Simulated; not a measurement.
Records of electronic-structure calculations.

```json
{"subject": "Mg (P6_3/mmc): phonon-mediated transition temperature", "lattice_ang": [[3.2078, 0.0, 0.0], [-1.6039, 2.7781, 0.0], [0.0, 0.0, 5.152]], "atoms": [["Mg", 0.3333, 0.6667, 0.25], ["Mg", 0.6667, 0.3333, 0.75]], "method": "DFT PBE, scalar-relativistic, plane waves, PAW", "program": "unnamed code", "settings_of_one_run": "cutoff 420 eV, 12×12×6 k-mesh, Methfessel-Paxton occupations, smearing width 0.2 eV, 24×24×12 scattering mesh, 6×6×3 q-mesh", "cost": "8 runs, 17 min in all on 4 threads of Intel Xeon Platinum 8488C (Sapphire Rapids), shared host (the runs of this entry)", "notes": "The resistivity is not converged: the component that moves most changes by 43 % between the two finest meshes at 300 K. By the run’s own test λ is not converged in the fine mesh: it moves by 5 % between the two finest, and by up to 13 % in the other runs. The run’s transport test calls it not converged in the mesh; ρ(300 K) moves by 43 % in the component that moves most. μ* is a typed number, phonons are harmonic, and spin fluctuations are left out; with λ this near or under μ*(1 + 0.62 λ), the formulas give Tc only to its order of magnitude, or none.", "results": {"meshes": "q 6×6×3, k 12×12×6, scattering 24×24×12", "coupling_constant_lambda": "0.248", "log_mean_phonon_energy_omega_log": "20.2 meV", "allen_dynes_tc_at_mu_star_0p1": "0.011 K"}}
```

[Logs are printed without paths, hosts, clocks, repeated set-up lines and the standing remarks that a program may print on its own settings, such as how far it seeks lower states.]

[Hosts, paths, dates, database ids (printed as entryN), source tags and the programs' standing remarks are cut or masked in the printed files.]
